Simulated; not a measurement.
System: Sr2CrO4, space group I4/mmm.

```
Sr Cr O
1.0
    -1.88615    1.88615    6.31619
     1.88615   -1.88615    6.31619
     3.77230    3.77230  -12.63238
Sr Cr O
4 2 8
Direct
  0.64628 0.64628 0.00000
  0.64628 0.64628 0.50000
  0.35372 0.35372 0.00000
  0.35372 0.35372 0.50000
  0.00000 0.00000 0.00000
  0.00000 0.00000 0.50000
  0.84368 0.84368 0.00000
  0.84368 0.84368 0.50000
  0.15632 0.15632 0.00000
  0.15632 0.15632 0.50000
  0.50000 0.00000 0.25000
  0.50000 0.00000 0.75000
  0.00000 0.50000 0.25000
  0.00000 0.50000 0.75000
```

Level of theory: PBEsol with U = 3.5 eV on Cr d; plane-wave spin-polarised DFT, collinear, default PAW files, self-consistent single point. Run with cutoff 420 eV, 10×10×5 k-mesh, Fermi-Dirac occupations, smearing width 0.1 eV, search for lower states off, initial order antiferro q=(0,0,1/2) +-, supercell matrix ([1, 0, 0], [0, 1, 0], [0, 0, 2]), start orbitals matrices of the lowest run so far, PAW set soft 2, starting moments on Cr, summing to 0 μB. Functional: PBEsol with U = 3.5 eV on Cr d. The cell is a computed entry of a database, at its computed volume; whether it is the phase that this substance takes at low temperature was not checked, so the results belong to this structure alone. The program's own search for lower states was off in the run that this rests on. This state has no gap, for one spin at least.

Give the site moment at this level of theory.

Opposed moments of equal size cancel, so the cell has no net moment. Symmetry leaves 4 kinds of site among the 14 atoms, and equivalent atoms carry values of equal size. Of the site moment by atom, the largest in size is 1.77 μB, on Cr5.

Site moment by atom:

| atom | site moment (μB) |
| --- | --- |
| Sr1 | 0.00 |
| Sr2 | 0.00 |
| Sr3 | 0.00 |
| Sr4 | 0.00 |
| Cr5 | 1.77 |
| Cr6 | -1.77 |
| O7 | -0.03 |
| O8 | 0.03 |
| O9 | -0.03 |
| O10 | 0.03 |
| O11 | 0.00 |
| O12 | 0.00 |
| O13 | 0.00 |
| O14 | 0.00 |

Measured cost: 57 s on 4 threads of Arm Neoverse V2, shared host (SCF, PBEsol+U, spin-polarised, Sr2CrO4, 14 atoms, k-mesh 10×10×5, cutoff 420 eV).

[Logs and program files are shortened in this print: banners, set-up blocks, solver, clock and traceback lines can be left out without a mark of their own.]

[Logs are printed without paths, hosts, clocks, repeated set-up lines and the standing remarks that a program may print on its own settings, such as how far it seeks lower states.]

[Hosts, paths, dates, database ids (printed as entryN), source tags and the programs' standing remarks are cut or masked in the printed files.]

[Where a cell is said to come from a database of computed structures, the database is the Materials Project.]
